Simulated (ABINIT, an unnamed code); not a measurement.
# ScGa3 (Pm-3m): phonons and their coupling to the electrons

Wanted: the coupling constant λ of ScGa3 (Pm-3m) at ambient pressure.

Method: DFT PBEsol, scalar-relativistic, plane waves, PseudoDojo norm-conserving pseudopotentials, in ABINIT 10.8.3.

This is a report of a sequence of runs, with most program output left out.

## Step 1: The structure

It takes space group Pm-3m (No. 221, cubic). The conventional cell has a = 4.095 Å, b = 4.095 Å, c = 4.095 Å, α = 90.00°, β = 90.00°, γ = 90.00°. Nearest to Sc lie 12 Ga at 2.90 Å. Nearest to Ga lie 4 Sc at 2.90 Å and 8 Ga at 2.90 Å. Farther neighbours are not listed.

## Step 2: A probe with smearing

A first run with smearing and empty bands tells whether the crystal has a gap, which decides between fixed occupations and smearing later on.

File probe.abi:

```
# ground state
tolvrs 1.0d-08
prtden 1
prtwf 1

# basis, mesh and filling
ecut 36.0
ngkpt 4 4 4
nshiftk 1
shiftk 0.0 0.0 0.0
istwfk *1
occopt 7
tsmear 0.005
nband 35
nstep 100
diemac 9.0
prtebands 0
prtgsr 0

# cell and atoms
acell 7.73842848 7.73842848 7.73842848
rprim 
    1.0 0.0 0.0
    0.0 1.0 0.0
    0.0 0.0 1.0
ntypat 2
znucl 21 31
natom 4
typat 1 2 2 2
xred 
    0.0 0.0 0.0
    0.0 0.5 0.5
    0.5 0.0 0.5
    0.5 0.5 0.0
pp_dirpath "./pseudo"
pseudos "Sc.upf, Ga.upf"
```

On the command line:

```bash
OMP_NUM_THREADS=1 mpirun -n 10 abinit probe.abi > probe.log
```

The job ended after 8.7 s (10 MPI ranks of Arm Neoverse V2, shared host).

This step gave:

```yaml
volume_per_atom: 17.17 Å³
pressure: -3.097 GPa
gap_on_the_k_mesh: 0 eV
```

No gap opens on this mesh, so smearing is kept; the printed pressure holds the stress of the finite basis too.

## Step 3: Relaxing the cell and atoms

The harmonic expansion needs vanishing forces, and a free crystal bears no stress, so cell and atoms are brought to rest. Stress is more sensitive to the basis than forces are: the last 3 Ha under the cutoff are smoothed with ecutsm, and the cutoff is raised above that of the later runs.

File relax.abi:

```
# relaxation
ionmov 2
optcell 2
dilatmx 1.08
ntime 40
tolmxf 1.0d-05
tolvrs 1.0d-14
prtwf 0
prtden 0
chksymtnons 0

# basis, mesh and filling
ecut 44.0
ecutsm 3.0
ngkpt 6 6 6
nshiftk 1
shiftk 0.0 0.0 0.0
istwfk *1
occopt 7
tsmear 0.01
nband 35
nstep 100
diemac 1000000.0
prtebands 0
prtgsr 0

# cell and atoms
acell 7.73842848 7.73842848 7.73842848
rprim 
    1.0 0.0 0.0
    0.0 1.0 0.0
    0.0 0.0 1.0
ntypat 2
znucl 21 31
natom 4
typat 1 2 2 2
xred 
    0.0 0.0 0.0
    0.0 0.5 0.5
    0.5 0.0 0.5
    0.5 0.5 0.0
pp_dirpath "./pseudo"
pseudos "Sc.upf, Ga.upf"
```

On the command line:

```bash
OMP_NUM_THREADS=1 mpirun -n 16 abinit relax.abi > relax.log
```

It took 83 s on 16 MPI ranks; 22 min of CPU time.

Relaxation path:

```tsv
step	energy less that of the first step (eV)	largest force (eV/Å)	volume (Å³)
1	0.0000	0.0000	68.67
2	-0.0065	0.0000	68.18
3	-0.0156	0.0000	66.53
4	-0.0156	0.0000	66.61
```

```tsv
conventional cell, symmetrised	before	after	change
a (Å)	4.095	4.054	-1.0 %
b (Å)	4.095	4.054	-1.0 %
c (Å)	4.095	4.054	-1.0 %
volume (Å³/atom)	17.17	16.65	-3.0 %
```

The relaxed structure:

```cif
data_structure
_symmetry_space_group_name_H-M 'P 1'
_symmetry_Int_Tables_number 1
_cell_length_a 4.0536
_cell_length_b 4.0536
_cell_length_c 4.0536
_cell_angle_alpha 90.000
_cell_angle_beta 90.000
_cell_angle_gamma 90.000
_cell_volume 66.61
loop_
_atom_site_label
_atom_site_type_symbol
_atom_site_fract_x
_atom_site_fract_y
_atom_site_fract_z
_atom_site_occupancy
Sc1 Sc 0.00000 0.00000 0.00000 1
Ga2 Ga 0.00000 0.50000 0.50000 1
Ga3 Ga 0.50000 0.00000 0.50000 1
Ga4 Ga 0.50000 0.50000 0.00000 1
```

Numbers from this step:

```
volume per atom : 16.65 Å³
pressure        : -0.002870 GPa
```

The volume changes by -3.0 % in this run and stands -3.0 % from the first cell.

## Step 4: Self-consistent run for the response

First-order wavefunctions inherit every error of the ground state, hence the very tight tolvrs. Smearing stays on, as the first look found no gap above 0.3 eV.

File gs.abi:

```
# ground state
tolvrs 1.0d-16
prtden 1
prtwf 1

# basis, mesh and filling
ecut 36.0
ngkpt 6 6 6
nshiftk 1
shiftk 0.0 0.0 0.0
istwfk *1
occopt 7
tsmear 0.01
nband 35
nstep 100
diemac 1000000.0
prtebands 0
prtgsr 0

# cell and atoms
acell 7.660117589 7.660117589 7.660117589
rprim 
    1.0 0.0 0.0
    0.0 1.0 0.0
    0.0 0.0 1.0
ntypat 2
znucl 21 31
natom 4
typat 1 2 2 2
xred 
    0.0 0.0 0.0
    0.0 0.5 0.5
    0.5 0.0 0.5
    0.5 0.5 0.0
pp_dirpath "./pseudo"
pseudos "Sc.upf, Ga.upf"
```

On the command line:

```bash
OMP_NUM_THREADS=1 mpirun -n 16 abinit gs.abi > gs.log
```

Run time: 18 s. Hardware: 16 MPI ranks; 4.7 min of CPU time.

Read from the output:

```
pressure : -1.806 GPa
```

The cell stands at -1.8 GPa: the relaxation ran with a smoothed and higher cutoff, and the difference is a stress of the finite basis.

## Step 5: Linear response at Γ

At q = 0 one unit cell holds all displacements. The response is solved for single atoms along the cell's directions, and symmetry skips those that follow from others. The crystal is treated as a metal, which screens a static field, so no field response is asked.

File dfpt_gamma.abi:

```

# common to the responses
getwfk_filepath "gso_WFK"
kptopt 2
nqpt 1
qpt 0.0 0.0 0.0
asr 0
chneut 0

# displacements
rfphon 1
rfatpol 1 4
rfdir 1 1 1
tolvrs 1.0d-10
prtwf 0
prtpot 1

# basis, mesh and filling
ecut 36.0
ngkpt 6 6 6
nshiftk 1
shiftk 0.0 0.0 0.0
istwfk *1
occopt 7
tsmear 0.01
nband 35
nstep 100
diemac 1000000.0
prtebands 0
prtgsr 0

# cell and atoms
acell 7.660117589 7.660117589 7.660117589
rprim 
    1.0 0.0 0.0
    0.0 1.0 0.0
    0.0 0.0 1.0
ntypat 2
znucl 21 31
natom 4
typat 1 2 2 2
xred 
    0.0 0.0 0.0
    0.0 0.5 0.5
    0.5 0.0 0.5
    0.5 0.5 0.0
pp_dirpath "./pseudo"
pseudos "Sc.upf, Ga.upf"
```

On the command line:

```bash
OMP_NUM_THREADS=1 mpirun -n 16 abinit dfpt_gamma.abi > dfpt_gamma.log
```

The job ended after 74 s (16 MPI ranks).

Numbers from this step:

- largest acoustic frequency at the zone centre before the sum rule: 4.43 cm⁻¹
- highest optical zone-centre mode (no LO-TO term): 255.1 cm⁻¹
- lowest optical zone-centre mode: 134.2 cm⁻¹

The acoustic modes at Γ come out as far as 4.4 cm⁻¹ from zero, where they should vanish, a small numerical error.

## Step 6: Linear response on the mesh

Linear response treats each wavevector of the 2×2×2 mesh in the unit cell; the first-order potentials are kept for the electron-phonon matrix elements.

File dfpt_q.abi:

```
ndtset 3

# wavevectors
qpt1 0.5 0.0 0.0
qpt2 0.5 0.5 0.0
qpt3 0.5 0.5 0.5

# displacements
getwfk_filepath "gso_WFK"
getwfq_filepath "gso_WFK"
kptopt 3
nqpt 1
rfphon 1
rfatpol 1 4
rfdir 1 1 1
tolvrs 1.0d-10
prtwf 0
prtpot 1

# basis, mesh and filling
ecut 36.0
ngkpt 6 6 6
nshiftk 1
shiftk 0.0 0.0 0.0
istwfk *1
occopt 7
tsmear 0.01
nband 35
nstep 100
diemac 1000000.0
prtebands 0
prtgsr 0

# cell and atoms
acell 7.660117589 7.660117589 7.660117589
rprim 
    1.0 0.0 0.0
    0.0 1.0 0.0
    0.0 0.0 1.0
ntypat 2
znucl 21 31
natom 4
typat 1 2 2 2
xred 
    0.0 0.0 0.0
    0.0 0.5 0.5
    0.5 0.0 0.5
    0.5 0.5 0.0
pp_dirpath "./pseudo"
pseudos "Sc.upf, Ga.upf"
```

On the command line:

```bash
OMP_NUM_THREADS=1 mpirun -n 16 abinit dfpt_q.abi > dfpt_q.log
```

The job ended after 19 min (16 MPI ranks).

Read from the output:

```yaml
lowest_mode_on_the_q_mesh_acoustic_ones_at_the_zone_centre_apart: 58.24 cm⁻¹
```

Frequencies (cm⁻¹) before the sum rule at the irreducible wavevectors but Γ, which is solved apart; negative means imaginary. Frequencies by wavevector:

```tsv
q (fractions)	star	mode 1	mode 2	mode 3	mode 4	mode 10	mode 11	mode 12
0.5 0 0	3	97.74	97.74	104.6	104.6	209.1	240.9	240.9
0.5 0.5 0	3	82.72	120	125.4	126.1	221.2	240.3	240.3
0.5 0.5 0.5	1	58.24	58.24	123.7	123.7	258.5	258.5	258.5
```

## Step 7: Dispersion

anaddb transforms the dynamical matrices to force constants and back along the path; points of the mesh come back as solved, but for the sum rule and, in polar crystals, the LO-TO term at Γ; the rest is interpolation.

File anaddb.abi:

```
ddb_filepath "all_DDB"
output_file "anaddb.abo"
outdata_prefix "anaddb"
ifcflag 1
ngqpt 2 2 2
nqshft 1
q1shft 0.0 0.0 0.0
asr 1
chneut 0
dipdip 0
dipquad 0
quadquad 0
enunit 0
eivec 0
nph1l 62
qph1l 
    0.0 0.0 0.0 1.0
    0.0 0.05 0.0 1.0
    0.0 0.1 0.0 1.0
    0.0 0.15 0.0 1.0
    0.0 0.2 0.0 1.0
    0.0 0.25 0.0 1.0
    0.0 0.3 0.0 1.0
    0.0 0.35 0.0 1.0
    0.0 0.4 0.0 1.0
    0.0 0.45 0.0 1.0
    0.0 0.5 0.0 1.0
    0.05 0.5 0.0 1.0
    0.1 0.5 0.0 1.0
    0.15 0.5 0.0 1.0
    0.2 0.5 0.0 1.0
    0.25 0.5 0.0 1.0
    0.3 0.5 0.0 1.0
    0.35 0.5 0.0 1.0
    0.4 0.5 0.0 1.0
    0.45 0.5 0.0 1.0
    0.5 0.5 0.0 1.0
    0.45 0.45 0.0 1.0
    0.4 0.4 0.0 1.0
    0.35 0.35 0.0 1.0
    0.3 0.3 0.0 1.0
    0.25 0.25 0.0 1.0
    0.2 0.2 0.0 1.0
    0.15 0.15 0.0 1.0
    0.1 0.1 0.0 1.0
    0.05 0.05 0.0 1.0
    0.0 0.0 0.0 1.0
    0.05 0.05 0.05 1.0
    0.1 0.1 0.1 1.0
    0.15 0.15 0.15 1.0
    0.2 0.2 0.2 1.0
    0.25 0.25 0.25 1.0
    0.3 0.3 0.3 1.0
    0.35 0.35 0.35 1.0
    0.4 0.4 0.4 1.0
    0.45 0.45 0.45 1.0
    0.5 0.5 0.5 1.0
    0.45 0.5 0.45 1.0
    0.4 0.5 0.4 1.0
    0.35 0.5 0.35 1.0
    0.3 0.5 0.3 1.0
    0.25 0.5 0.25 1.0
    0.2 0.5 0.2 1.0
    0.15 0.5 0.15 1.0
    0.1 0.5 0.1 1.0
    0.05 0.5 0.05 1.0
    0.0 0.5 0.0 1.0
    0.5 0.5 0.5 1.0
    0.5 0.5 0.45 1.0
    0.5 0.5 0.4 1.0
    0.5 0.5 0.35 1.0
    0.5 0.5 0.3 1.0
    0.5 0.5 0.25 1.0
    0.5 0.5 0.2 1.0
    0.5 0.5 0.15 1.0
    0.5 0.5 0.1 1.0
    0.5 0.5 0.05 1.0
    0.5 0.5 0.0 1.0
```

File mrgddb.in:

```
all_DDB
merged
4
dfpt_gammao_DDB
dfpt_qo_DS1_DDB
dfpt_qo_DS2_DDB
dfpt_qo_DS3_DDB
```

On the command line:

```bash
mrgddb < mrgddb.in > mrgddb.log
OMP_NUM_THREADS=1 anaddb anaddb.abi > anaddb.log
```

Elapsed: 0.52 s, on 1 thread.

Read from the output:

```yaml
lowest_frequency_on_the_path: 0 cm⁻¹
```

Anaddb. The phonon branches at the labelled points (cm⁻¹):

```tsv
point	branch 1	branch 2	branch 3	branch 4	branch 9	branch 10	branch 11	branch 12
Γ	0	0	0	134	135	255	255	255
halfway	57	57	89	127	146	239	249	249
X	98	98	104	104	159	209	241	241
halfway	91	108	109	123	172	227	232	241
M	83	120	125	126	184	221	240	240
halfway	64	80	120	122	164	232	242	246
Γ	0	0	0	134	135	255	255	255
halfway	78	78	121	121	175	219	248	248
R	58	58	124	124	169	258	258	258
halfway	88	93	115	121	165	233	239	250
X	98	98	104	104	159	209	241	241
jump to R	58	58	124	124	169	258	258	258
halfway	72	90	122	125	163	245	250	250
M	83	120	125	126	184	221	240	240
```

All branches are real along the path.

## Step 8: Density of states

Sums over the zone need many more wavevectors than were solved, so the interpolation is sampled on a dense mesh.

File anaddb.abi:

```
ddb_filepath "all_DDB"
output_file "anaddb.abo"
outdata_prefix "anaddb"
ifcflag 1
ngqpt 2 2 2
nqshft 1
q1shft 0.0 0.0 0.0
asr 1
chneut 0
dipdip 0
dipquad 0
quadquad 0
prtdos 2
ng2qpt 11 11 11
dosdeltae 4.5563e-06
ntemper 11
temperinc 100.0
tempermin 0.0
```

On the command line:

```bash
OMP_NUM_THREADS=1 anaddb anaddb.abi > anaddb.log
```

Elapsed: 0.61 s, on 1 thread.

Numbers from this step:

```
share of modes beyond 3i cm⁻¹ on the dense interpolated mesh : 0
zero-point energy per atom                                   : 28.57 meV
heat capacity at 300 K                                       : 23.72 J/(mol atoms K)
vibrational entropy at 300 K                                 : 34.91 J/(mol atoms K)
```

The phonon density of states has structure finer than the step of the table below, so its rows give means over 10 cm⁻¹, whole bins alone (the curve runs from -30 to 288 cm⁻¹). Peaks (cm⁻¹: height): 84.0: 0.0872, 116.0: 0.119, 130.0: 0.204, 138.0: 0.175, 166.0: 0.0659, 228.0: 0.0993, 246.0: 0.167.

Tetrahedra. Table of phonon density of states by wavenumber; means over each step:

```tsv
wavenumber (cm⁻¹)	phonon density of states (1/cm⁻¹/cell)
0	5.0e-6
10	1.3e-4
20	7.3e-4
30	0.00226
40	0.00431
50	0.00739
60	0.0124
70	0.0255
80	0.0594
90	0.0549
100	0.0286
110	0.0561
120	0.106
130	0.165
140	0.148
150	0.120
160	0.0423
170	0.0580
180	0.00882
190	1.7e-5
200	0
210	9.1e-4
220	0.0219
230	0.0610
240	0.102
250	0.106
260	0.00640
270	0
```

Harmonic thermodynamic functions per atom, summed over the density of states scaled to three modes an atom; melting is ignored. Thermodynamic functions:

```tsv
T (K)	F_vib (meV/atom)	S (J/mol-atom/K)	C_V (J/mol-atom/K)
0	28.57	0	0
50	28.14	3.154	7.622
100	24.32	11.69	16.82
200	4.53	25.54	22.34
300	-27.08	34.91	23.72
400	-66.99	41.81	24.24
500	-113.2	47.26	24.49
600	-164.6	51.73	24.63
700	-220.2	55.54	24.71
800	-279.6	58.84	24.77
900	-342.1	61.76	24.8
1000	-407.5	64.37	24.83
```

At 300 K the heat capacity has reached 95 % of the Dulong-Petit value.

## Step 9: Levels on a dense mesh

The coupling is a sum over pairs of states at the Fermi level and needs a much denser mesh than the density does.

File nscf.abi:

```
# bands on a dense mesh
iscf -2
getden_filepath "gso_DEN"
tolwfr 1.0d-16
nbdbuf 3
prtwf 1

# basis, mesh and filling
ecut 36.0
ngkpt 12 12 12
nshiftk 1
shiftk 0.0 0.0 0.0
istwfk *1
occopt 7
tsmear 0.01
nband 35
nstep 100
diemac 1000000.0
prtebands 0
prtgsr 0

# cell and atoms
acell 7.660117589 7.660117589 7.660117589
rprim 
    1.0 0.0 0.0
    0.0 1.0 0.0
    0.0 0.0 1.0
ntypat 2
znucl 21 31
natom 4
typat 1 2 2 2
xred 
    0.0 0.0 0.0
    0.0 0.5 0.5
    0.5 0.0 0.5
    0.5 0.5 0.0
pp_dirpath "./pseudo"
pseudos "Sc.upf, Ga.upf"
```

On the command line:

```bash
OMP_NUM_THREADS=1 mpirun -n 16 abinit nscf.abi > nscf.log
```

Elapsed: 42 s, on 16 MPI ranks.

## Step 10: Coupling on the Fermi surface

The double-delta sum over the Fermi surface is done by tetrahedra, which need no width.

File eph.abi:

```
# electron-phonon driver
optdriver 7
eph_task 1
getwfk_filepath "nscfo_WFK"
getddb_filepath "all_DDB"
getdvdb_filepath "all_DVDB"
ddb_ngqpt 2 2 2
eph_intmeth 2
eph_fsewin 0.15
symdynmat 0
dipdip 0
dipquad 0
quadquad 0
ph_ngqpt 12 12 12
ph_nqshift 1
ph_qshift 0.0 0.0 0.0
ph_intmeth 1
ph_smear 3.0 meV
ph_ndivsm 8
ph_nqpath 6
ph_qpath 
    0.0 0.0 0.0
    0.0 0.5 0.0
    0.5 0.5 0.0
    0.0 0.0 0.0
    0.5 0.5 0.5
    0.0 0.5 0.0
prtphdos 0

# basis, mesh and filling
ecut 36.0
ngkpt 12 12 12
nshiftk 1
shiftk 0.0 0.0 0.0
istwfk *1
occopt 7
tsmear 0.01
nband 35
nstep 100
diemac 1000000.0
prtebands 0
prtgsr 0

# cell and atoms
acell 7.660117589 7.660117589 7.660117589
rprim 
    1.0 0.0 0.0
    0.0 1.0 0.0
    0.0 0.0 1.0
ntypat 2
znucl 21 31
natom 4
typat 1 2 2 2
xred 
    0.0 0.0 0.0
    0.0 0.5 0.5
    0.5 0.0 0.5
    0.5 0.5 0.0
pp_dirpath "./pseudo"
pseudos "Sc.upf, Ga.upf"
```

On the command line:

```bash
mrgdv merge all_DVDB dfpt_gammao_POT1 dfpt_gammao_POT4 dfpt_gammao_POT5 dfpt_qo_DS1_POT1 dfpt_qo_DS1_POT2 dfpt_qo_DS1_POT4 dfpt_qo_DS1_POT5 dfpt_qo_DS1_POT7 dfpt_qo_DS1_POT8 dfpt_qo_DS1_POT9 dfpt_qo_DS2_POT1 dfpt_qo_DS2_POT10 dfpt_qo_DS2_POT12 dfpt_qo_DS2_POT3 dfpt_qo_DS2_POT4 dfpt_qo_DS2_POT5 dfpt_qo_DS2_POT6 dfpt_qo_DS3_POT1 dfpt_qo_DS3_POT4 dfpt_qo_DS3_POT5
OMP_NUM_THREADS=1 mpirun -n 16 abinit eph.abi > eph.log
```

The job ended after 83 s (16 MPI ranks; 22 min of CPU time).

This step gave:

| Quantity | Value |
| --- | --- |
| electron-phonon coupling constant | 0.5054 |
| density of states at the Fermi level | 1.842 states/eV/cell |
| logarithmic mean frequency weighted by the coupling | 224.2 K |

Couplings of single modes at the solved wavevectors; frequencies and widths converted from Hartree. Mode couplings, the first 40 of 45 rows:

```tsv
q (fractions)	mode	frequency (cm⁻¹)	lambda	linewidth (GHz)
0 0 0	4	134.1	4.00e-4	0.15
0 0 0	5	134.1	4.00e-4	0.15
0 0 0	6	134.1	4.00e-4	0.15
0 0 0	7	134.6	7.00e-4	0.29
0 0 0	8	134.6	7.00e-4	0.29
0 0 0	9	134.6	7.00e-4	0.29
0 0 0	10	255.1	0	0.04
0 0 0	11	255.1	0	0.04
0 0 0	12	255.1	0	0.04
0.5 0 0	1	97.7	0.0227	4.65
0.5 0 0	2	97.7	0.0224	4.6
0.5 0 0	3	104.5	0.0332	7.8
0.5 0 0	4	104.5	0.0327	7.68
0.5 0 0	5	130.5	0.0386	14.15
0.5 0 0	6	151.8	0.088	43.63
0.5 0 0	7	158.5	0.0259	13.98
0.5 0 0	8	158.5	0.0269	14.55
0.5 0 0	9	159.2	0.0489	26.66
0.5 0 0	10	209.1	0.2004	188.3
0.5 0 0	11	240.9	0.0247	30.87
0.5 0 0	12	240.9	0.0241	30.02
0.5 0.5 0	1	82.7	0.0089	1.31
0.5 0.5 0	2	119.9	0.0063	1.96
0.5 0.5 0	3	125.3	0.0084	2.83
0.5 0.5 0	4	126	0.0093	3.16
0.5 0.5 0	5	126	0.0093	3.17
0.5 0.5 0	6	143.3	0.0472	20.83
0.5 0.5 0	7	143.3	0.0498	21.99
0.5 0.5 0	8	146.5	0.2837	131
0.5 0.5 0	9	184	0.0975	70.97
0.5 0.5 0	10	221.2	0.0265	27.9
0.5 0.5 0	11	240.3	0.0467	57.95
0.5 0.5 0	12	240.3	0.0467	57.96
0.5 0.5 0.5	1	58.2	0.0995	7.25
0.5 0.5 0.5	2	58.2	0.0993	7.23
0.5 0.5 0.5	3	123.6	0.0052	1.7
0.5 0.5 0.5	4	123.6	0.0052	1.72
0.5 0.5 0.5	5	123.6	0.0053	1.74
0.5 0.5 0.5	6	124.1	0.0044	1.46
0.5 0.5 0.5	7	124.1	0.0044	1.46
```

The run also writes an interpolated α²F; it is smeared by 3 meV, which distorts soft spectra, and is not used here.

λ sums to 0.51 on the q mesh, where the acoustic modes at Γ count as zero; the strongest single coupling, 0.28, is that of mode 8 at q = (0.5 0.5 0) (the Gaussian sums give totals of 0.36 and 0.32).

## Step 11: Coupling on the Fermi surface

The same sum with Gaussians of 0.14 eV shows how far λ hangs on the way of summing.

Edit eph.abi of step 10 so:

```diff
@@ -7,3 +7,4 @@
 ddb_ngqpt 2 2 2
-eph_intmeth 2
+eph_intmeth 1
+eph_fsmear 0.005
 eph_fsewin 0.15
```

On the command line:

```bash
OMP_NUM_THREADS=1 mpirun -n 16 abinit eph.abi > eph.log
```

Elapsed: 85 s, on 16 MPI ranks; 23 min of CPU time.

Read from the output:

```
electron-phonon coupling constant                   : 0.3563
logarithmic mean frequency weighted by the coupling : 223.1 K
```

Couplings of single modes at the solved wavevectors; frequencies and widths converted from Hartree. Mode couplings, the first 40 of 45 rows:

```tsv
q (fractions)	mode	frequency (cm⁻¹)	lambda	linewidth (GHz)
0 0 0	4	134.1	0.0023	0.87
0 0 0	5	134.1	0.0023	0.87
0 0 0	6	134.1	0.0023	0.87
0 0 0	7	134.6	3.00e-4	0.11
0 0 0	8	134.6	3.00e-4	0.11
0 0 0	9	134.6	3.00e-4	0.11
0 0 0	10	255.1	0	0.02
0 0 0	11	255.1	0	0.02
0 0 0	12	255.1	0	0.02
0.5 0 0	1	97.7	0.0129	2.64
0.5 0 0	2	97.7	0.0129	2.64
0.5 0 0	3	104.5	0.0406	9.52
0.5 0 0	4	104.5	0.0406	9.52
0.5 0 0	5	130.5	0.0141	5.16
0.5 0 0	6	151.8	0.0418	20.72
0.5 0 0	7	158.5	0.0219	11.86
0.5 0 0	8	158.5	0.0219	11.86
0.5 0 0	9	159.2	0.0346	18.88
0.5 0 0	10	209.1	0.0827	77.76
0.5 0 0	11	240.9	0.0402	50.13
0.5 0 0	12	240.9	0.0402	50.13
0.5 0.5 0	1	82.7	0.0022	0.32
0.5 0.5 0	2	119.9	0.0084	2.6
0.5 0.5 0	3	125.3	0.007	2.36
0.5 0.5 0	4	126	0.0175	5.99
0.5 0.5 0	5	126	0.0175	5.99
0.5 0.5 0	6	143.3	0.0477	21.06
0.5 0.5 0	7	143.3	0.0477	21.06
0.5 0.5 0	8	146.5	0.1791	82.69
0.5 0.5 0	9	184	0.0691	50.3
0.5 0.5 0	10	221.2	0.0271	28.53
0.5 0.5 0	11	240.3	0.0307	38.06
0.5 0.5 0	12	240.3	0.0307	38.06
0.5 0.5 0.5	1	58.2	0.0548	3.99
0.5 0.5 0.5	2	58.2	0.0548	3.99
0.5 0.5 0.5	3	123.6	0.002	0.67
0.5 0.5 0.5	4	123.6	0.002	0.67
0.5 0.5 0.5	5	123.6	0.002	0.67
0.5 0.5 0.5	6	124.1	0.0021	0.7
0.5 0.5 0.5	7	124.1	0.0021	0.7
```

The run also writes an interpolated α²F; it is smeared by 3 meV, which distorts soft spectra, and is not used here.

λ sums to 0.36 on the q mesh, where the acoustic modes at Γ count as zero, against 0.51 by tetrahedra; the strongest single coupling, 0.18, is that of mode 8 at q = (0.5 0.5 0).

## Step 12: Coupling on the Fermi surface

The same sum with Gaussians of 0.27 eV shows how far λ hangs on the way of summing.

Edit eph.abi of step 11 so:

```diff
@@ -8,3 +8,3 @@
 eph_intmeth 1
-eph_fsmear 0.005
+eph_fsmear 0.01
 eph_fsewin 0.15
```

The job ended after 85 s (16 MPI ranks).

Numbers from this step:

* electron-phonon coupling constant: 0.3233
* logarithmic mean frequency weighted by the coupling: 218.1 K

Couplings of single modes at the solved wavevectors; frequencies and widths converted from Hartree. Mode couplings, the first 40 of 45 rows:

```tsv
q (fractions)	mode	frequency (cm⁻¹)	lambda	linewidth (GHz)
0 0 0	4	134.1	0.0052	2.02
0 0 0	5	134.1	0.0052	2.02
0 0 0	6	134.1	0.0052	2.02
0 0 0	7	134.6	0.0027	1.03
0 0 0	8	134.6	0.0027	1.03
0 0 0	9	134.6	0.0027	1.03
0 0 0	10	255.1	5.00e-4	0.69
0 0 0	11	255.1	5.00e-4	0.69
0 0 0	12	255.1	5.00e-4	0.69
0.5 0 0	1	97.7	0.013	2.66
0.5 0 0	2	97.7	0.013	2.66
0.5 0 0	3	104.5	0.04	9.38
0.5 0 0	4	104.5	0.04	9.38
0.5 0 0	5	130.5	0.0125	4.58
0.5 0 0	6	151.8	0.0409	20.26
0.5 0 0	7	158.5	0.0218	11.77
0.5 0 0	8	158.5	0.0218	11.77
0.5 0 0	9	159.2	0.0254	13.84
0.5 0 0	10	209.1	0.0663	62.28
0.5 0 0	11	240.9	0.0407	50.8
0.5 0 0	12	240.9	0.0407	50.8
0.5 0.5 0	1	82.7	0.0072	1.05
0.5 0.5 0	2	119.9	0.0092	2.83
0.5 0.5 0	3	125.3	0.0111	3.76
0.5 0.5 0	4	126	0.0156	5.33
0.5 0.5 0	5	126	0.0156	5.33
0.5 0.5 0	6	143.3	0.038	16.77
0.5 0.5 0	7	143.3	0.038	16.77
0.5 0.5 0	8	146.5	0.1277	58.96
0.5 0.5 0	9	184	0.0458	33.34
0.5 0.5 0	10	221.2	0.029	30.51
0.5 0.5 0	11	240.3	0.026	32.29
0.5 0.5 0	12	240.3	0.026	32.29
0.5 0.5 0.5	1	58.2	0.0751	5.47
0.5 0.5 0.5	2	58.2	0.0751	5.47
0.5 0.5 0.5	3	123.6	0.0046	1.52
0.5 0.5 0.5	4	123.6	0.0046	1.52
0.5 0.5 0.5	5	123.6	0.0046	1.52
0.5 0.5 0.5	6	124.1	0.006	1.98
0.5 0.5 0.5	7	124.1	0.006	1.98
```

The run also writes an interpolated α²F; it is smeared by 3 meV, which distorts soft spectra, and is not used here.

λ sums to 0.32 on the q mesh, where the acoustic modes at Γ count as zero, against 0.51 by tetrahedra; the strongest single coupling, 0.13, is that of mode 8 at q = (0.5 0.5 0).

(Part 1 of 2 ends here.)

[Host names and launcher messages were left out of these logs when they were recorded.]

[Logs are printed without paths, hosts, clocks, repeated set-up lines and the standing remarks that a program may print on its own settings, such as how far it seeks lower states.]

[Hosts, paths, dates, database ids (printed as entryN), source tags and the programs' standing remarks are cut or masked in the printed files.]
